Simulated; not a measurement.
# GdMg: parallel and opposed starts

Does GdMg prefer parallel or opposed moments?

Main program and level: unnamed code; PBE with U = 3.6 eV on Gd f; plane-wave spin-polarised DFT, collinear, default PAW files, self-consistent single point.

In doubt: warnings of the run leave room for a lower electronic state (steps 3, 4), so energies may not be the lowest and differences between runs may mislead.

## (1) Set-up

The structure is cubic, space group Pm-3m (No. 221). The conventional cell has a = 3.824 Å, b = 3.824 Å, c = 3.824 Å, α = 90.00°, β = 90.00°, γ = 90.00°. Gd has 8 Mg at 3.31 Å nearest. Mg has 8 Gd at 3.31 Å nearest. Farther neighbours are not listed.

## (2) Order 1, typed as ferro +

The density is converged from the given moments; the state reached depends on that start.

All moments start parallel, the simplest order.

File input.yaml:

```yaml
crystal:
  lattice:
    - [3.824, 0.0, 0.0]
    - [0.0, 3.824, 0.0]
    - [0.0, 0.0, 3.824]
  atoms:
    - { symbol: Gd, position: [0.0, 0.0, 0.0], spin: 7.0 }
    - { symbol: Mg, position: [0.5, 0.5, 0.5] }
magnetization:
  spin_polarized: true
kpoints:
  mp_grid: { grid: [10, 10, 10] }
hamiltonian:
  xc: pbe
  hubbard: { sites: [{ species: Gd, l: f, u_eff: 3.6 }] }
scf:
  occupations: { method: fermi_dirac, width: 0.15 }
checkpoint:
  write: ground.run
  compress: false
  write_wavefunctions: false
  write_every: 100000
```

Started as:

```sh
$ dft run input.yaml --threads 2 --pin off --max-ram 5120MiB --backend cpu --events-out ev --progress --plain --runs-dir out
```

Numbers of over 12 decimals in the logs are rounded to 6 here.

What it wrote:

```text
Gd: projections on atomic orbitals take those of the free atom [Kr 4d10] 4f7 5s2 5p6 5d1 6s2, of charge +0.00 (hamiltonian.pseudopotentials.projection_atoms); the dataset's partial waves leave at most 2.5e-4 of an orbital's norm unspanned inside its sphere
Mg: projections on atomic orbitals take those of the free atom [He] 2s2 2p6 3s2, of charge +0.00 (hamiltonian.pseudopotentials.projection_atoms); the dataset's partial waves leave at most 2.0e-8 of an orbital's norm unspanned inside its sphere
Engine: dft, aarch64-unknown-linux-gnu
Pseudopotentials: kind: paw
Pseudopotential: Gd, paw, valence charge 18, recommended cutoff 420 eV (normal), Gd.paw
Pseudopotential: Mg, paw, valence charge 10, recommended cutoff 420 eV (normal), Mg.paw
Functional definition: PBE
  parameter kappa = 0.804
  parameter beta = 0.066725
  exchange = pbe_x(kappa = kappa, mu = beta*pi^2/3)
  correlation = pbe_c(beta = beta)
Crystal: 2 atoms, lattice volume = 55.918 Å³
Basis set: ecut = 420 eV, 1045 PW (Γ)
Bands: 22, of which v1, the nominal top of the filled ones, is band 14 counted from 1 (13 counted from 0)
Symmetry: 48 space group operations
Space group: Pm-3m (ITA 221), of the structure as read, at distance tolerance 3.8e-5 Å
Magnetic group: BNS 221.92 (UNI 1594), of the structure as read, at distance tolerance 3.8e-5 Å
k-points: 56 of 1000
Non-local potential: Gd, projectors of the file, l = 0: 3, l = 1: 2, l = 2: 2, l = 3: 3
Non-local potential: Mg, projectors of the file, l = 0: 3, l = 1: 2, l = 2: 1
PAW form: soft (Blöchl's): semilocal exchange-correlation on the pseudo side does not see the compensation charge
PAW one-centre angular grid: Gd, 590 points (default); XC on 64 Gauss nodes
PAW one-centre angular grid: Mg, 110 points (default); XC on 64 Gauss nodes
Initial density: superposition of atomic densities (chi_scale 0.1, normalization cell)
Starting moments: Σ|m| = 7 μB on 1 of 2 sites
Initial wavefunctions: pseudopotential atomic-orbital guess
Functional: x = pbe(κ = 0.804, μ = 0.219515), c = pbe(β = 0.066725)
iter 1 solved again at ethr=1.25e-3 eV; its pass at ethr=3.10e-3 eV (dr2=3.50e-1 eV) is discarded
SCF iter   1: F=—  HF=-11255.557047 eV  |F-HF|=—  |Δ(HF+E_count)|=         —  Δρ=3.06e-2 (↑1.03e-2 ↓3.06e-2)  dr2=3.49e-1  dr2_m=1.87e-1  M=7.294 μB ∫|m|=7.295 μB  β_m=0.30  ethr=1.25e-3  ⟨swp⟩=1.0  Hψ=13353  notcnv=0
Mixer restart at iter 1: flushing history
preconditioner: auto → Kerker (q_TF=auto, 2.431 Å⁻¹)  [metal: Δε(μ)=0.007 eV  Ē_g=7.078 eV  σ=0.150 eV  W_gap=0.01  n_scr=18 (ndim 8)  ℏωp=17.2 eV  f_vac=0.000  D(μ)=2.73/eV (n_scr^D=26)]
spin=Collinear: Kerker preconditioning applied to the charge; magnetization (m = ρ↑ − ρ↓) channel mixes plain (no charge-response kernel on spin).
SCF iter   2: F=—  HF=-11255.738887 eV  |F-HF|=—  |Δ(HF+E_count)|=   1.82e-1  Δρ=2.61e-2 (↑8.98e-3 ↓2.61e-2)  dr2=2.61e-1  dr2_m=1.38e-1  M=7.357 μB ∫|m|=7.358 μB  β_m=0.35  ethr=1.25e-3  ⟨swp⟩=2.1  Hψ=3044  notcnv=0
SCF iter   3: F=—  HF=-11256.136265 eV  |F-HF|=—  |Δ(HF+E_count)|=   3.97e-1  Δρ=1.23e-2 (↑3.00e-3 ↓1.23e-2)  dr2=9.26e-2  dr2_m=2.15e-2  M=7.571 μB ∫|m|=7.573 μB  β_m=0.51  ethr=9.32e-4  ⟨swp⟩=2.3  Hψ=5021  notcnv=0
SCF iter   4: F=—  HF=-11256.162750 eV  |F-HF|=—  |Δ(HF+E_count)|=   2.65e-2  Δρ=6.69e-3 (↑1.76e-3 ↓6.69e-3)  dr2=1.19e-2  dr2_m=7.95e-3  M=7.685 μB ∫|m|=7.688 μB  β_m=0.58  ethr=3.31e-4  ⟨swp⟩=2.4  Hψ=5352  notcnv=0
SCF iter   5: F=—  HF=-11256.204619 eV  |F-HF|=—  |Δ(HF+E_count)|=   4.19e-2  Δρ=9.82e-4 (↑9.22e-4 ↓9.82e-4)  dr2=1.49e-3  dr2_m=1.68e-4  M=7.669 μB ∫|m|=7.672 μB  β_m=0.79  ethr=4.26e-5  ⟨swp⟩=2.0  Hψ=5001  notcnv=0
SCF iter   6: F=—  HF=-11256.205172 eV  |F-HF|=—  |Δ(HF+E_count)|=   5.53e-4  Δρ=8.66e-4 (↑4.11e-4 ↓8.66e-4)  dr2=7.05e-4  dr2_m=1.10e-4  M=7.681 μB ∫|m|=7.684 μB  β_m=0.89  ethr=5.34e-6  ⟨swp⟩=2.2  Hψ=3746  notcnv=0
SCF iter   7: F=—  HF=-11256.205780 eV  |F-HF|=—  |Δ(HF+E_count)|=   6.08e-4  Δρ=9.29e-5 (↑8.56e-5 ↓9.29e-5)  dr2=1.41e-5  dr2_m=1.37e-6  M=7.694 μB ∫|m|=7.697 μB  β_m=0.95  ethr=2.52e-6  ⟨swp⟩=2.0  Hψ=3951  notcnv=0
SCF iter   8: F=—  HF=-11256.205787 eV  |F-HF|=—  |Δ(HF+E_count)|=   6.64e-6  Δρ=5.36e-5 (↑1.98e-5 ↓5.36e-5)  dr2=3.02e-6  dr2_m=3.87e-7  M=7.696 μB ∫|m|=7.699 μB  β_m=0.97  ethr=5.02e-8  ⟨swp⟩=2.0  Hψ=3752  notcnv=0
SCF iter   9: F=—  HF=-11256.205789 eV  |F-HF|=—  |Δ(HF+E_count)|=   1.73e-6  Δρ=2.86e-5 (↑5.79e-6 ↓2.86e-5)  dr2=5.52e-7  dr2_m=9.97e-8  M=7.696 μB ∫|m|=7.699 μB  β_m=0.95  ethr=1.08e-8  ⟨swp⟩=2.0  Hψ=3157  notcnv=0
SCF iter  10: F=—  HF=-11256.205789 eV  |F-HF|=—  |Δ(HF+E_count)|=   5.40e-7  Δρ=1.29e-5 (↑3.22e-6 ↓1.29e-5)  dr2=9.81e-8  dr2_m=2.37e-8  M=7.696 μB ∫|m|=7.699 μB  β_m=0.95  ethr=1.97e-9  ⟨swp⟩=2.5  Hψ=3770  notcnv=0
SCF iter  11: F=-11256.205789 eV  HF=-11256.205789 eV  |F-HF|=5.46e-10  |Δ(HF+E_count)|=   1.54e-7  Δρ=1.65e-6 (↑9.53e-7 ↓1.65e-6)  dr2=1.06e-9  dr2_m=6.66e-10  M=7.696 μB ∫|m|=7.699 μB  ethr=3.51e-10  ⟨swp⟩=1.2  Hψ=6904  notcnv=0
SCF 1 converged in 11 iterations: F = -11256.205789 eV  dr2 = 1.06e-9
  greatest PAW one-centre occupation: 1.000 electrons in one spin orbital (limit 2), on the Mg atom at site 1 (counted from 0), in its partial waves of l = 0
SCF converged after 11 iterations
Magnetization: 7.6959 μB (17.8480 up, 10.1520 down)
Absolute magnetization: 7.6997 μB (∫|ρ↑−ρ↓|, with the PAW one-centre terms)
Spin contamination: 0.0242 ħ² per cell (⟨S²⟩ above its minimum at these occupations)
Per-site moments (μB) at R_I (Å): [(7.314069, 1.366068), (0.033349, 1.366068)]
Free energy (F): -11256.205789 eV
Harris-Foulkes:  -11256.205789 eV  (|F-HF|=5.46e-10)
Internal energy: -11256.076331 eV  (E = F + TS)
E sigma→0 (E₀):  -11256.141060 eV
Entropy (-TS):   -0.129459 eV (-64.729 meV/atom)
Fermi energy:    9.488098 eV
--- Per-component energies (eV) ---
  E_band       = -415.966027
  E_kinetic    = 478.814264
  E_local      = -3766.773479  (includes V_loc(G=0)·N_el)
  E_nonlocal   = 380.960482
  E_hartree    = 1461.288275
  E_xc         = -262.198458
  E_vxc        = -290.187286  (∫ρ·V_xc dr)
  E_hubbard    = 0.035167  (on-site DFT+U / exact-exchange correction)
  E_vhub       = -12.556074  (the Hubbard potential's part of the band-sum identity)
  E_paw        = -6739.610699  (= ΣΔE_a)
  E_vpaw       = -128.799848  (= ΣTr[D̂ρ^β])
  E_aug_tail   = -0.000001  (compensation charges beyond the density's cutoff)
  E_ewald      = -2808.591882
  E_smearing   = -0.129459  (= −TS)
  E_closure    = 0.000000  (closes the sum)
  Σ components = -11256.205789   (vs F -11256.205789, Δ=0.00e0)
Occupation matrices written to <dir>
```

Run time: 5.1 s. Hardware: 2 threads of Arm Neoverse V2, shared host; peak memory 0.46 GiB.

Site moment by atom:

| atom | site moment (μB) |
| --- | --- |
| Gd1 | 7.31 |
| Mg2 | 0.03 |

The run ends ferromagnetic, with moments up to 7.31 μB.

## (3) Run 2 (antiferro q=(0,1/2,1/2) +−)

Wavevectors q are in fractions of the reciprocal vectors of the first cell as typed.

Now an order with opposed moments, at the same cutoff and smearing.

The cell is doubled to 4 atoms to hold this order.

input.yaml, the sections that differ from step 2:

```yaml
crystal:
  lattice:
    - [3.824, 0.0, 0.0]
    - [0.0, 7.648, 0.0]
    - [0.0, 3.824, 3.824]
  atoms:
    - { symbol: Gd, position: [0.0, 0.0, 0.0], spin: 7.0 }
    - { symbol: Gd, position: [0.0, 0.5, 0.0], spin: -7.0 }
    - { symbol: Mg, position: [0.5, 0.0, 0.5] }
    - { symbol: Mg, position: [0.5, 0.5, 0.5] }
kpoints:
  mp_grid: { grid: [10, 5, 10] }
# magnetization, hamiltonian, scf, checkpoint: as in step 2
```

What it wrote:

```text
[...]
band count auto-derived: 43 (N_el = 56.0; filled up to band 28; 42 by the electrons, moments and atoms)
[...]
Crystal: 4 atoms, lattice volume = 111.837 Å³
Basis set: ecut = 420 eV, 2137 PW (Γ)
Bands: 43, of which v1, the nominal top of the filled ones, is band 28 counted from 1 (27 counted from 0)
Symmetry: 16 space group operations
[...]
k-points: 72 of 500
[...]
Starting moments: Σ|m| = 14 μB on 2 of 4 sites
Starting magnetic order: antiferromagnet; a translation exchanges its spin sublattices: spin-degenerate at every k-point
[...]
SCF iter  12: F=-22512.413872 eV  HF=-22512.413872 eV  |F-HF|=1.13e-10  |Δ(HF+E_count)|=   2.90e-9  Δρ=3.21e-7 (↑3.21e-7 ↓3.21e-7)  dr2=2.18e-10  dr2_m=1.78e-11  M=0.000 μB ∫|m|=15.457 μB  ethr=5.33e-12  ⟨swp⟩=1.3  Hψ=8721  notcnv=0
SCF 1 converged in 12 iterations: F = -22512.413872 eV  dr2 = 2.18e-10
[...]
WARN: an SCF from ferromagnetic starting moments (-7.00, -7.00, 0.00, 0.00 Bohr magnetons, atom by atom) was not made, by what the run has read of turns of its moments that order reads lower: the deck asks for what bars it, or types moments that do (magnetization.spin_polarized, in the input reference, names some of the keys), or the run goes by scf.lower_state_search: light, the default, which as a rule tries one only behind a close that has lost an order of both signs, or on which an open d or half-filled 4f shell of a PAW file has lost a moment that was set nearer to Hund's than to what is left; [rest of the remark cut]
SCF converged after 12 iterations
Magnetization: 0.0000 μB (28.0000 up, 28.0000 down)
Absolute magnetization: 15.4581 μB (∫|ρ↑−ρ↓|, with the PAW one-centre terms)
[...]
Per-site moments (μB) at R_I (Å): [(7.325237, 1.366068), (-7.325237, 1.366068), (-1.91752424675703e-16, 1.366068), (1.722890561995457e-16, 1.366068)]
Free energy (F): -22512.413872 eV
[...]
Internal energy: -22512.120624 eV  (E = F + TS)
E sigma→0 (E₀):  -22512.267248 eV
Entropy (-TS):   -0.293248 eV (-73.312 meV/atom)
Fermi energy:    9.481687 eV
[...]
Occupation matrices written to <dir>
```

Run time: 18 s. Hardware: 2 threads; peak memory 0.82 GiB; 35 s of CPU time.

Site moment by atom:

| atom | site moment (μB) |
| --- | --- |
| Gd1 | 7.33 |
| Gd2 | -7.33 |
| Mg3 | 0.00 |
| Mg4 | 0.00 |

The run ends antiferromagnetic, with moments up to 7.33 μB, 0.573 meV an atom below the first run in free energy.

## (4) Order 3, typed as antiferro q=(1/2,1/2,1/2) +−

The density is converged from the given moments; the state reached depends on that start.

The cell is doubled to 4 atoms to hold this order.

This run holds the same structure in another cell (a 3.824 → 7.648 Å, b 7.648 → 5.408 Å, α 45.0 → 60.0°, β 90.0 → 45.0°, γ 90.0 → 45.0°).

input.yaml, the sections that differ from step 3:

```yaml
crystal:
  lattice:
    - [7.648, 0.0, 0.0]
    - [3.824, 3.824, 0.0]
    - [3.824, 0.0, 3.824]
  atoms:
    - { symbol: Gd, position: [0.0, 0.0, 0.0], spin: 7.0 }
    - { symbol: Gd, position: [0.5, 0.0, 0.0], spin: -7.0 }
    - { symbol: Mg, position: [0.75, 0.5, 0.5] }
    - { symbol: Mg, position: [0.25, 0.5, 0.5] }
kpoints:
  mp_grid: { grid: [5, 10, 10] }
# magnetization, hamiltonian, scf, checkpoint: as in step 3
```

What it wrote:

```text
[...]
Crystal: 4 atoms, lattice volume = 111.837 Å³
Basis set: ecut = 420 eV, 2133 PW (Γ)
Bands: 43, of which v1, the nominal top of the filled ones, is band 28 counted from 1 (27 counted from 0)
[... 1 set-up line left out ...]
[...]
k-points: 28 of 500
[...]
Starting moments: Σ|m| = 14 μB on 2 of 4 sites
[...]
Per-site moments (μB) at R_I (Å): [(7.214095, 1.366068), (-7.214095, 1.366068), (-1.2340198898587378e-17, 1.366068), (8.698702605753748e-17, 1.366068)]
Free energy (F): -22512.354472 eV
[...]
Internal energy: -22512.050659 eV  (E = F + TS)
E sigma→0 (E₀):  -22512.202566 eV
Entropy (-TS):   -0.303814 eV (-75.953 meV/atom)
Fermi energy:    9.469942 eV
[...]
Occupation matrices written to <dir>
[key lines of the parts left out:]
SCF converged after 11 iterations
Magnetization: 0.0000 μB (28.0000 up, 28.0000 down)
```

Run time: 6.8 s. Hardware: 2 threads; peak memory 0.59 GiB.

Site moment by atom:

| atom | site moment (μB) |
| --- | --- |
| Gd1 | 7.21 |
| Gd2 | -7.21 |
| Mg3 | 0.00 |
| Mg4 | 0.00 |

The run ends antiferromagnetic, with moments up to 7.21 μB, 14.3 meV an atom above the first run in free energy.

## (5) Order 4, typed as antiferro q=(0,0,1/2) +−

The cell is doubled to 4 atoms to hold this order.

This run holds the same structure in another cell (a 7.648 → 3.824 Å, b 5.408 → 3.824 Å, c 5.408 → 7.648 Å, α 60.0 → 90.0°, β 45.0 → 90.0°, γ 45.0 → 90.0°).

input.yaml, the sections that differ from step 4:

```yaml
crystal:
  lattice:
    - [3.824, 0.0, 0.0]
    - [0.0, 3.824, 0.0]
    - [0.0, 0.0, 7.648]
  atoms:
    - { symbol: Gd, position: [0.0, 0.0, 0.0], spin: 7.0 }
    - { symbol: Gd, position: [0.0, 0.0, 0.5], spin: -7.0 }
    - { symbol: Mg, position: [0.5, 0.5, 0.25] }
    - { symbol: Mg, position: [0.5, 0.5, 0.75] }
kpoints:
  mp_grid: { grid: [10, 10, 5] }
# magnetization, hamiltonian, scf, checkpoint: as in step 4
```

What it wrote:

```text
[...]
Crystal: 4 atoms, lattice volume = 111.837 Å³
Basis set: ecut = 420 eV, 2153 PW (Γ)
Bands: 43, of which v1, the nominal top of the filled ones, is band 28 counted from 1 (27 counted from 0)
[... 1 set-up line left out ...]
[...]
k-points: 63 of 500
[...]
Starting moments: Σ|m| = 14 μB on 2 of 4 sites
[...]
Per-site moments (μB) at R_I (Å): [(7.314472, 1.366068), (-7.314472, 1.366068), (-1.5051427460976e-15, 1.366068), (1.6488497116082578e-15, 1.366068)]
Free energy (F): -22512.423850 eV
[...]
Internal energy: -22512.141768 eV  (E = F + TS)
E sigma→0 (E₀):  -22512.282809 eV
Entropy (-TS):   -0.282083 eV (-70.521 meV/atom)
Fermi energy:    9.462609 eV
[...]
Occupation matrices written to <dir>
[key lines of the parts left out:]
SCF converged after 12 iterations
Magnetization: 0.0000 μB (28.0000 up, 28.0000 down)
```

Run time: 16 s. Hardware: 2 threads; peak memory 0.75 GiB; 30 s of CPU time.

The run ends antiferromagnetic, with moments up to 7.31 μB, 3.07 meV an atom below the first run in free energy.

## (6) Energies of the orders

Lowest of the starts tried; no proof of the ground state. Ranking, by row:

| typed order | final state | order kept | energy over the lowest (meV an atom) | energy (meV a magnetic atom) | largest moment (μB) | net moment (μB a cell) | atoms |
| --- | --- | --- | --- | --- | --- | --- | --- |
| antiferro q=(0,0,1/2) +- | antiferromagnetic | yes | 0 | 0 | 7.314 | 0 | 4 |
| antiferro q=(0,1/2,1/2) +- | antiferromagnetic | yes | 2.495 | 4.989 | 7.325 | 0 | 4 |
| ferro + | ferromagnetic | yes | 3.068 | 6.136 | 7.314 | 7.696 | 2 |
| antiferro q=(1/2,1/2,1/2) +- | antiferromagnetic | yes | 17.34 | 34.69 | 7.214 | 0 | 4 |

## (7) Do the couplings give these energies?

Couplings from a run on the lowest state (constrained moments), for some of the shells:

| pair | distance (Å) | mean J (meV) | range within the shell (meV) |
| --- | --- | --- | --- |
| Gd–Gd | 3.82 | 1.63 | 2.8 |
| Gd–Gd | 5.41 | -1.74 | 0.53 |
| Gd–Gd | 6.62 | 0.00952 | 0 |
| Gd–Gd | 7.65 | 8.5e-4 | 0.13 |
| Gd–Gd | 8.55 | 0.144 | 0.13 |
| Gd–Gd | 9.37 | 0.236 | 0.065 |

With E = −Σ J e·e over ordered pairs, summed pair by pair out to 10.82 Å, the orders cost (meV a magnetic atom):

| typed order | self-consistent | from the couplings |
| --- | --- | --- |
| antiferro q=(0,0,1/2) +- | 0.0 | 0.0 |
| antiferro q=(0,1/2,1/2) +- | 5.0 | 0.0 |
| ferro + | 6.1 | 1.0 |
| antiferro q=(1/2,1/2,1/2) +- | 34.7 | 27.6 |

## (8) Summary of results

```
lowest state found                : antiferromagnetic (typed antiferro q=(0,0,1/2) +−)
largest site moment in that state : 7.31 μB
net moment a cell in that state   : 0 μB
next state                        : antiferromagnetic, 4.99 meV a magnetic atom higher
```

In words: Of the runs that finished, the antiferromagnetic state from the start «antiferro q=(0,0,1/2) +−» lies lowest, with moments up to 7.31 μB, 5.0 meV a magnetic atom below the next, another antiferromagnetic state. The moments on Gd change by no more than 2 % between the orders, so they keep their size. A coupling run on the lowest state with moments reads a negative rotation (-31 meV a cell at q = (0.00, -0.50, 0.00) of its cell, a point of a coarse mesh), so another order, collinear or not, may lie lower; for orders in the ranking the self-consistent energies outweigh this reading. The couplings rank the orders as the self-consistent runs do; the largest miss is 7.07 meV, on an order at 34.7 meV. These are free energies at a smearing of 0.15 eV.

Caveats: Only free energies at a smearing of 0.15 eV are compared; with states at the Fermi level the differences shift at zero width. Only the starts of this study were tried; further patterns, canted and longer-period orders are not in the ranking. The cell is a database entry; whether it is the phase that this substance takes at low temperature was not checked, so the results belong to this structure alone. The 4f shell is half filled, so it carries no orbital moment to first order.

[Logs and program files are shortened in this print: banners, set-up blocks, solver, clock and traceback lines can be left out without a mark of their own.]

[Logs are printed without paths, hosts, clocks, repeated set-up lines and the standing remarks that a program may print on its own settings, such as how far it seeks lower states.]

[Hosts, paths, dates, database ids (printed as entryN), source tags and the programs' standing remarks are cut or masked in the printed files.]

[Where a cell is said to come from a database of computed structures, the database is the Materials Project.]
